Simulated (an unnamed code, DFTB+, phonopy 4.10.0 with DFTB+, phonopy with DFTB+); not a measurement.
# SrAl2 (Fd-3m): cheap methods against DFT phonons, part 3 of 3

Wanted: phonons of SrAl2 (Fd-3m) from tight binding beside DFT.

unnamed code; DFT PBEsol, scalar-relativistic, plane waves, PAW (first level; the others are named where they enter).

So far, highest frequency (cm⁻¹): step 5 (reference phonons by linear response, PBEsol) 303; step 7 (force constants by phonopy, DFTB+ GFN1-xTB) 266.

**9. Relaxing the cell, DFTB+ GFN1-xTB**

Level of this step: GFN1-xTB tight binding, periodic (DFTB+).

A level has its own equilibrium cell, which is sought here; levels that aren't relaxed below take the first one's cell. 

relax.py

```python
import os
import numpy as np
from ase.io import read, write
from ase.units import Rydberg
from ase.calculators.dftb import Dftb
from ase.constraints import FixSymmetry
from ase.optimize import BFGS
from ase.filters import FrechetCellFilter

def calculator(label):
    return Dftb(label=label, directory=label, kpts={'size': (8, 8, 8), 'gamma': True}, Hamiltonian_='xTB', Hamiltonian_Method='GFN1-xTB', Hamiltonian_SCCTolerance=1e-8, Hamiltonian_MaxSCCIterations=200, Hamiltonian_Filling='Fermi { Temperature [K] = 1160 }', Hamiltonian_Mixer='Broyden { MixingParameter = 0.1 }')

atoms = read('POSCAR')
atoms.set_constraint(FixSymmetry(atoms))
atoms.calc = calculator('relax')
opt = BFGS(FrechetCellFilter(atoms), trajectory='relax.traj')
if not opt.run(fmax=0.002, steps=60):
    raise RuntimeError('relaxation not converged')
print('cell', atoms.cell.cellpar().round(4), 'volume per atom', round(atoms.get_volume() / len(atoms), 4))
atoms.set_constraint()
if not os.environ.get('OMPI_COMM_WORLD_RANK', '0').strip('0'):
    write('POSCAR_relaxed', atoms, format='vasp', direct=True, parallel=False)
```

POSCAR

```
Sr Al
 1.0000000000000000
    -4.0982767539632237    0.0000000000000000    4.0982767539632237
    -0.0000000000000000    4.0982767539632237    4.0982767539632237
    -4.0982767539632237    4.0982767539632237    0.0000000000000000
 Sr  Al 
   2   4
Direct
  0.5000000000000000  0.5000000000000000  0.5000000000000000
  0.2500000000000000  0.2500000000000000  0.2500000000000000
  0.8749999999999997  0.3750000000000000  0.8750000000000001
  0.8749999999999999  0.8749999999999999  0.8749999999999999
  0.8749999999999999  0.8749999999999999  0.3750000000000000
  0.3750000000000000  0.8749999999999997  0.8750000000000001
```

The run is started by

```console
OMP_NUM_THREADS=2 python relax.py
```

Log:

```text
[clock times left out]
Step          Energy          fmax
BFGS:    0     -163.479439        1.049342
BFGS:    1     -163.524841        1.018512
BFGS:    2     -164.073868        0.920193
BFGS:    3     -164.540322        0.620510
BFGS:    4     -164.793411        0.274632
BFGS:    5     -164.857021        0.048681
BFGS:    6     -164.857343        0.009799
BFGS:    7     -164.856840        0.001872
cell [ 6.6409  6.6409  6.6409 60.     60.     60.    ] volume per atom 34.5153
```

Step by step:

| step | energy less that of the first step (eV) | volume (Å³) |
| --- | --- | --- |
| 1 | 0.0000 | 137.67 |
| 2 | -0.0454 | 138.70 |
| 3 | -0.5944 | 153.29 |
| 4 | -1.0609 | 169.41 |
| 5 | -1.3140 | 187.23 |
| 6 | -1.3776 | 202.70 |
| 7 | -1.3779 | 206.20 |
| 8 | -1.3774 | 207.09 |

| cell as run | before | after | change |
| --- | --- | --- | --- |
| a (Å) | 5.796 | 6.641 | +14.6 % |
| b (Å) | 5.796 | 6.641 | +14.6 % |
| c (Å) | 5.796 | 6.641 | +14.6 % |
| volume (Å³/atom) | 22.94 | 34.52 | +50.4 % |

The relaxed structure:

```
Sr Al
1.0
    -4.69581    0.00000    4.69581
     0.00000    4.69581    4.69581
    -4.69581    4.69581    0.00000
Sr Al
2 4
Direct
  0.50000 0.50000 0.50000
  0.25000 0.25000 0.25000
  0.87500 0.37500 0.87500
  0.87500 0.87500 0.87500
  0.87500 0.87500 0.37500
  0.37500 0.87500 0.87500
```

Numbers from this step:

```yaml
volume_per_atom: 34.52 Å³
```

Its volume is 50.4 % above that of the first level.

**10. Displaced cells, DFTB+ GFN1-xTB (own cell)**

forces.py

```python
import os
import numpy as np
from ase.io import read, write
from ase.units import Rydberg
from ase.calculators.dftb import Dftb
from glob import glob

def calculator(label):
    return Dftb(label=label, directory=label, kpts={'size': (4, 4, 4), 'gamma': True}, Hamiltonian_='xTB', Hamiltonian_Method='GFN1-xTB', Hamiltonian_SCCTolerance=1e-8, Hamiltonian_MaxSCCIterations=200, Hamiltonian_Filling='Fermi { Temperature [K] = 1160 }', Hamiltonian_Mixer='Broyden { MixingParameter = 0.1 }')

forces = []
for name in sorted(glob('POSCAR-*')):
    atoms = read(name, format='vasp')
    atoms.calc = calculator(name.replace('POSCAR', 'disp'))
    forces.append(atoms.get_forces())
    print(name, 'energy', round(atoms.get_potential_energy(), 6), 'eV  largest force', round(float(abs(forces[-1]).max()), 5), 'eV/A', flush=True)
np.save('forces.npy', np.array(forces))
```

POSCAR

```
Sr Al
 1.0000000000000000
    -4.6958145999999985    0.0000000000000000    4.6958145999999994
     0.0000000000000000    4.6958145999999985    4.6958145999999985
    -4.6958145999999985    4.6958145999999994    0.0000000000000000
 Sr  Al 
   2   4
Direct
  0.5000000000000000  0.4999999999999999  0.5000000000000000
  0.2500000000000000  0.2499999999999999  0.2500000000000000
  0.8750000000000001  0.3750000000000000  0.8750000000000000
  0.8750000000000002  0.8750000000000000  0.8749999999999998
  0.8750000000000001  0.8750000000000002  0.3749999999999998
  0.3749999999999999  0.8750000000000000  0.8749999999999998
```

displace.py

```python
import phonopy
from phonopy.interface.calculator import read_crystal_structure, write_supercells_with_displacements
cell, info = read_crystal_structure('POSCAR', interface_mode='vasp')
ph = phonopy.Phonopy(cell, supercell_matrix=[2, 2, 2], primitive_matrix='P')
ph.generate_displacements(distance=0.01)
write_supercells_with_displacements('vasp', ph.supercell, ph.supercells_with_displacements)
ph.save('phonopy_disp.yaml')
print(len(ph.supercells_with_displacements), 'displaced supercells of', len(ph.supercell), 'atoms')
```

The run is started by

```console
python displace.py
OMP_NUM_THREADS=2 python forces.py
```

Log:

```text
POSCAR-001 energy -1318.854698 eV  largest force 0.00345 eV/A
POSCAR-002 energy -1318.854747 eV  largest force 0.00333 eV/A
```

The largest force component is 0.0034 eV/Å; forces this small want a tight SCF.

**11. Force constants by phonopy, DFTB+ GFN1-xTB (own cell)**

phonons.py

```python
import numpy as np
import phonopy

ph = phonopy.load('phonopy_disp.yaml', produce_fc=False, is_nac=False)
f = np.load('forces.npy')
ph.forces = f - f.mean(axis=1, keepdims=True)
ph.produce_force_constants()
ph.symmetrize_force_constants()
ph.run_mesh([2, 2, 2], is_gamma_center=True)
m = ph.get_mesh_dict()
for q, w, x in zip(m['qpoints'], m['weights'], m['frequencies']):
    print('q', np.round(q, 4), 'weight', w, 'THz', np.round(x, 3))
ph.run_mesh([15, 15, 15], is_gamma_center=True)
ph.run_thermal_properties(temperatures=[100, 300], cutoff_frequency=0.05)
for t, F, S, C in zip(*ph.thermal_properties.thermal_properties):
    print(f'T {t:.0f} K  F {F:.3f} kJ/mol  S {S:.3f} J/K/mol  Cv {C:.3f} J/K/mol')
```

The run is started by

```console
python phonons.py
```

Log:

```text
<dir> DeprecationWarning: get_mesh_dict() is deprecated. Use the mesh property to access the Mesh result object; its qpoints, weights, frequencies, eigenvectors, and group_velocities attributes replace the dict keys.
  m = ph.get_mesh_dict()
q [0. 0. 0.] weight 1 THz [-3.201 -3.201 -3.201 -2.468 -2.468 -2.208 -0.     0.     0.     1.276
  1.276  1.276  1.52   1.52   1.52   1.918  1.918  1.918]
q [-0.5  0.   0. ] weight 4 THz [-3.164 -3.164 -3.135 -2.475 -1.874 -1.874 -1.002 -1.002  0.66   0.993
  1.062  1.062  1.331  1.331  1.709  1.709  1.724  1.829]
q [-0.5 -0.5  0. ] weight 3 THz [-2.932 -2.932 -2.243 -2.243 -1.168 -1.168  0.175  0.175  0.759  0.759
  1.029  1.029  1.619  1.619  1.648  1.648  1.918  1.918]
T 100 K  F -4.174 kJ/mol  S 129.148 J/K/mol  Cv 81.066 J/K/mol
T 300 K  F -40.704 kJ/mol  S 220.244 J/K/mol  Cv 83.848 J/K/mol
```

Worked out from the results:

* share of modes beyond 3i cm⁻¹ on the dense interpolated mesh: 0.4353
* lowest frequency on the path: -112.1 cm⁻¹
* highest optical zone-centre mode (no LO-TO term): 63.98 cm⁻¹
* lowest optical zone-centre mode: -106.8 cm⁻¹
* lowest mode on the q mesh (acoustic ones at the zone centre apart): -106.8 cm⁻¹

No LO-TO term; unit eigenvectors of the mass-weighted matrix. Modes at Γ, with each element's share of the kinetic energy (negative means imaginary):

```
mode  frequency (cm⁻¹)  symmetry  Sr %  Al %
   1            -106.8       T1u     1    99
   2            -106.8       T1u     1    99
   3            -106.8       T1u     1    99
   4             -82.3        Eu     0   100
   5             -82.3        Eu     0   100
   6             -73.6       A2u     0   100
   7               0.0       T1u    62    38
   8               0.0       T1u    62    38
   9               0.0       T1u    62    38
  10              42.6       T1u    37    63
  11              42.6       T1u    37    63
  12              42.6       T1u    37    63
  13              50.7       T2g   100     0
  14              50.7       T2g   100     0
  15              50.7       T2g   100     0
  16              64.0       T2u     0   100
  17              64.0       T2u     0   100
  18              64.0       T2u     0   100
```

Displacements in mode 2 (-106.8 cm⁻¹), the largest set to 1:
```
Sr1 -0.14  0.00  0.00
Sr2 -0.14  0.00  0.00
Al3  0.23  1.00  1.00
Al4  0.23 -1.00 -1.00
Al5  0.23 -1.00  1.00
Al6  0.23  1.00 -1.00
```

Displacements in mode 16 (64.0 cm⁻¹), the largest set to 1:
```
Sr1  0.00  0.00  0.00
Sr2  0.00  0.00  0.00
Al3 -0.67 -0.03  0.70
Al4  0.67  1.00 -0.33
Al5 -0.30  0.03  0.33
Al6  0.30 -1.00 -0.70
```

Frequencies (cm⁻¹) at each irreducible wavevector; negative means imaginary. Frequencies by wavevector:

| q (fractions) | star | mode 1 | mode 2 | mode 3 | mode 4 | mode 16 | mode 17 | mode 18 |
| --- | --- | --- | --- | --- | --- | --- | --- | --- |
| 0 0 0 | 1 | -106.8 | -106.8 | -106.8 | -82.32 | 63.98 | 63.98 | 63.98 |
| -0.5 0 0 | 4 | -105.5 | -105.5 | -104.6 | -82.54 | 56.99 | 57.52 | 61 |
| -0.5 -0.5 0 | 3 | -97.82 | -97.82 | -74.81 | -74.81 | 54.98 | 63.98 | 63.98 |

Phonopy, no LO-TO term. The phonon branches at the labelled points (cm⁻¹):

| point | branch 1 | branch 2 | branch 3 | branch 4 | branch 15 | branch 16 | branch 17 | branch 18 |
| --- | --- | --- | --- | --- | --- | --- | --- | --- |
| Γ | -107 | -107 | -107 | -82 | 51 | 64 | 64 | 64 |
| halfway | -108 | -108 | -91 | -79 | 56 | 56 | 60 | 60 |
| X | -98 | -98 | -75 | -75 | 55 | 55 | 64 | 64 |
| halfway | -100 | -98 | -74 | -73 | 54 | 58 | 63 | 64 |
| U | -105 | -98 | -74 | -70 | 54 | 60 | 62 | 63 |
| jump to K | -105 | -98 | -74 | -70 | 54 | 60 | 62 | 63 |
| halfway | -112 | -102 | -98 | -74 | 53 | 54 | 59 | 60 |
| Γ | -107 | -107 | -107 | -82 | 51 | 64 | 64 | 64 |
| halfway | -106 | -106 | -106 | -75 | 53 | 57 | 57 | 62 |
| L | -106 | -106 | -105 | -82 | 57 | 57 | 58 | 61 |
| halfway | -109 | -102 | -82 | -74 | 58 | 58 | 59 | 62 |
| W | -101 | -101 | -69 | -69 | 57 | 57 | 63 | 63 |
| halfway | -100 | -100 | -73 | -73 | 57 | 57 | 63 | 63 |
| X | -98 | -98 | -75 | -75 | 55 | 55 | 64 | 64 |

Phonopy on the run's constants, 11x11x11 mesh, Gaussian sigma 2.0 cm-1. Phonon density of states against wavenumber; read off at these points; values in 1/cm⁻¹/cell:

```
wavenumber (cm⁻¹)       Al       Sr
           -120.0   5.8e-6        0
           -115.0  0.00700   1.8e-4
           -110.0    0.121  0.00263
           -105.8    0.160  0.00249
           -105.0    0.159  0.00224
           -100.0    0.138   9.4e-4
            -95.0   0.0322   2.6e-4
            -90.0   0.0282   2.4e-4
            -85.0   0.0279   3.1e-4
            -80.0   0.0794  0.00153
            -75.0    0.176  0.00481
            -73.4    0.186  0.00513
            -70.0    0.116  0.00279
            -65.0   0.0756  0.00140
            -60.0   0.0841  0.00192
            -55.0   0.0531  0.00152
            -50.0   0.0318   8.4e-4
            -45.0   0.0270  0.00117
            -40.0   0.0229  0.00116
            -35.0   0.0570   0.0115
            -32.4   0.0797    0.024
            -30.0   0.0657   0.0243
            -25.0   0.0549   0.0257
            -20.0   0.0303   0.0255
            -15.0   0.0220   0.0313
            -10.0  0.00731   0.0109
             -5.0   6.8e-4   0.0016
              0.0  0.00334  0.00544
              5.0  0.00615   0.0126
             10.0   0.0108   0.0230
             15.0  0.00765   0.0278
             20.0   0.0240   0.0624
             25.0   0.0364   0.0829
             30.0   0.0472    0.103
             35.0   0.0773    0.112
             40.0   0.0953    0.102
             45.0   0.0768   0.0485
             50.0   0.0891    0.111
             55.0    0.186    0.179
             56.0    0.227    0.182
             58.5    0.301    0.170
             60.0    0.282    0.143
             65.0   0.0457   0.0277
             70.0   1.4e-4   1.0e-4
             75.0        0        0
```

The thermal lines of the log leave the imaginary modes out and are not taken as results.

The highest mode goes from 303 cm⁻¹ in the first level to 64 cm⁻¹, in a cell 50.4 % larger, which alone would push it that way. An imaginary mode of 107i cm⁻¹ appears.

**12. Side by side: unnamed-code PBEsol and DFTB+ GFN1-xTB (own cell)**

Modes are paired by rank here, not by symmetry.

Numbers from this step:

- root-mean-square difference: 183.5 cm⁻¹
- largest difference: 239.7 cm⁻¹
- root-mean-square difference on the path: 175.3 cm⁻¹
- largest difference on the path: 238.7 cm⁻¹

The 12 of 51 modes that differ most. Frequencies side by side:

```
q (reciprocal lattice)  mode  unnamed PBEsol (cm⁻¹)  DFTB+ GFN1-xTB (own cell) (cm⁻¹)
                 0 0 0     4                 131.7                            -106.8
                 0 0 0     5                 131.7                            -106.8
                 0 0 0     6                 131.7                            -106.8
                 0 0 0     7                 157.3                            -82.32
                 0 0 0     8                 157.3                            -82.32
                 0 0 0     9                 157.3                            -73.64
                 0 0 0    18                   303                             63.98
              0 0 -0.5     1                 96.67                            -105.5
              0 0 -0.5     2                 96.67                            -105.5
              0 0 -0.5     3                   105                            -104.6
              0 0 -0.5     6                 135.7                             -62.5
              0 0 -0.5    18                 277.6                                61
```

Lines: unnamed-code PBEsol. The phonon branches at the labelled points (cm⁻¹):

```csv
point,branch 1,branch 2,branch 3,branch 4,branch 15,branch 16,branch 17,branch 18
Γ,0,0,0,132,228,228,228,303
halfway,67,67,98,116,226,226,228,286
X,99,99,113,113,218,218,248,248
halfway,99,100,109,112,216,218,245,250
U,99,100,108,109,214,218,240,257
K,99,100,108,109,214,218,240,257
halfway,68,71,105,115,224,224,229,286
Γ,0,0,0,132,228,228,228,303
halfway,58,58,92,122,226,226,227,291
L,97,97,105,105,214,223,223,278
halfway,97,98,105,109,217,220,230,269
W,99,99,108,108,214,214,248,248
halfway,99,99,109,109,216,216,248,248
X,99,99,113,113,218,218,248,248
```

The same for DFTB+ GFN1-xTB (own cell):

```
point  branch 1  branch 2  branch 3  branch 4  branch 15  branch 16  branch 17  branch 18
    Γ      -107      -107      -107       -82         51         64         64         64
    X       -98       -98       -75       -75         55         55         64         64
    U      -105       -98       -74       -70         54         60         62         63
    K      -105       -98       -74       -70         54         60         62         63
    Γ      -107      -107      -107       -82         51         64         64         64
    L      -106      -106      -105       -82         57         57         58         61
    W      -101      -101       -69       -69         57         57         63         63
    X       -98       -98       -75       -75         55         55         64         64
```

Differences on the mesh leave out the acoustic modes at Γ and count each listed wavevector once.

The largest difference on the solved modes is 239.7 cm⁻¹, 79 % of the first level's highest frequency, between 157 and 82i cm⁻¹ as paired by rank.

**13. Relaxing the cell, DFTB+ GFN2-xTB**

A level has its own equilibrium cell, which is sought here; levels that aren't relaxed below take the first one's cell. Extended tight binding keeps a minimal basis and fitted matrix elements, to save cost against DFT; its parameters were fitted to molecules.

This step: GFN2-xTB tight binding, periodic (DFTB+ 25.1).

Changes to relax.py since step 9:

```diff
@@ -10,3 +10,3 @@
 def calculator(label):
-    return Dftb(label=label, directory=label, kpts={'size': (8, 8, 8), 'gamma': True}, Hamiltonian_='xTB', Hamiltonian_Method='GFN1-xTB', Hamiltonian_SCCTolerance=1e-8, Hamiltonian_MaxSCCIterations=200, Hamiltonian_Filling='Fermi { Temperature [K] = 1160 }', Hamiltonian_Mixer='Broyden { MixingParameter = 0.1 }')
+    return Dftb(label=label, directory=label, kpts={'size': (8, 8, 8), 'gamma': True}, Hamiltonian_='xTB', Hamiltonian_Method='GFN2-xTB', Hamiltonian_SCCTolerance=1e-8, Hamiltonian_MaxSCCIterations=200, Hamiltonian_Filling='Fermi { Temperature [K] = 1160 }', Hamiltonian_Mixer='Broyden { MixingParameter = 0.1 }')
```

POSCAR

```
Sr Al
 1.0000000000000000
    -4.0982767539632237    0.0000000000000000    4.0982767539632237
    -0.0000000000000000    4.0982767539632237    4.0982767539632237
    -4.0982767539632237    4.0982767539632237    0.0000000000000000
 Sr  Al 
   2   4
Direct
  0.5000000000000000  0.5000000000000000  0.5000000000000000
  0.2500000000000000  0.2500000000000000  0.2500000000000000
  0.8749999999999997  0.3750000000000000  0.8750000000000001
  0.8749999999999999  0.8749999999999999  0.8749999999999999
  0.8749999999999999  0.8749999999999999  0.3750000000000000
  0.3750000000000000  0.8749999999999997  0.8750000000000001
```

The run is started by

```console
OMP_NUM_THREADS=2 python relax.py
```

Log:

```text
Note: The following floating-point exceptions are signalling: IEEE_INVALID_FLAG IEEE_DIVIDE_BY_ZERO IEEE_OVERFLOW_FLAG IEEE_UNDERFLOW_FLAG IEEE_DENORMAL
ERROR STOP
      [clock times left out]
Step          Energy          fmax
BFGS:    0     -140.299550        0.656976
BFGS:    1     -140.324548        0.639455
BFGS:    2     -140.767082        0.419939
BFGS:    3     -141.536798        2.441602
ase.calculators.calculator.CalculationFailed: Calculator "dftb" failed with command "dftb+ > relax.out" failed in <dir> with error code 1
```

The run stopped without converging: “ase.calculators.calculator.CalculationFailed”.

The self-consistent cycle didn't settle within its iterations, so this level gives no phonons.

**14. The ladder**

Results are set side by side.

No LO-TO term in any row. Ladder, by row:

```
                    level  volume (Å³/atom)  highest (cm⁻¹)  mean of the real modes (cm⁻¹)  deepest imaginary point, path included (cm⁻¹; 0: none)  zero-point energy (eV/cell)  CPU time (s)
           unnamed PBEsol             22.95             303                            172                                                       0                       0.1919         153.4
           DFTB+ GFN1-xTB             22.95           266.3                          130.7                                                  -327.6                            –             –
DFTB+ GFN1-xTB (own cell)             34.52              64                           44.9                                                  -112.1                            –             –
```

The highest mode spans 64.0 to 303.0 cm⁻¹ over the rows.

**15. Results**

```json
{
  "space group after relaxation": "Fd-3m",
  "volume per atom": "22.9 Å³",
  "highest optical zone-centre mode (no LO-TO term) (first level)": "303 cm⁻¹",
  "lowest mode on the q mesh (acoustic ones at the zone centre apart) (first level)": "96.7 cm⁻¹",
  "zero-point energy per atom (first level)": "32.0 meV",
  "heat capacity at 300 K (first level)": "23.5 J/(mol atoms K)",
  "highest frequency, unnamed-code PBEsol": "303 cm⁻¹",
  "highest frequency, DFTB+ GFN1-xTB": "266.3 cm⁻¹",
  "highest frequency, DFTB+ GFN1-xTB (own cell)": "64 cm⁻¹"
}
```

**Reading.** In the first level's cell, DFTB+ GFN1-xTB misses unnamed-code PBEsol by 33 % of its highest frequency (root mean square). Each in its own relaxed cell, DFTB+ GFN1-xTB misses unnamed-code PBEsol by 61 % of its highest frequency (root mean square). With unnamed-code PBEsol, SrAl2 is stable on the wavevectors solved, and its spectrum reaches 303 cm⁻¹. Imaginary modes count as negative numbers here; near zero a small change of the force constants moves a frequency far, so these shares overstate differences in soft modes and another measure could rank the levels otherwise. Where modes are paired by rank, a crossing of modes can hide larger changes than these shares show. No phonons were obtained from DFTB+ GFN2-xTB. On stability, DFTB+ GFN1-xTB and DFTB+ GFN1-xTB (own cell) disagree with the reference. Fitted and semiempirical models are trusted only near the systems that they were fitted to. These are harmonic frequencies at zero temperature: anharmonic shifts and linewidths and thermal expansion are left out. In a metal the frequencies hang on the k mesh and the smearing, most of all near Kohn anomalies. The structure comes from a database and need not be the phase that is stable at ambient conditions.

[Host names and launcher messages were left out of these logs when they were recorded.]

[Logs are printed without paths, hosts, clocks, repeated set-up lines and the standing remarks that a program may print on its own settings, such as how far it seeks lower states.]

[Hosts, paths, dates, database ids (printed as entryN), source tags and the programs' standing remarks are cut or masked in the printed files.]
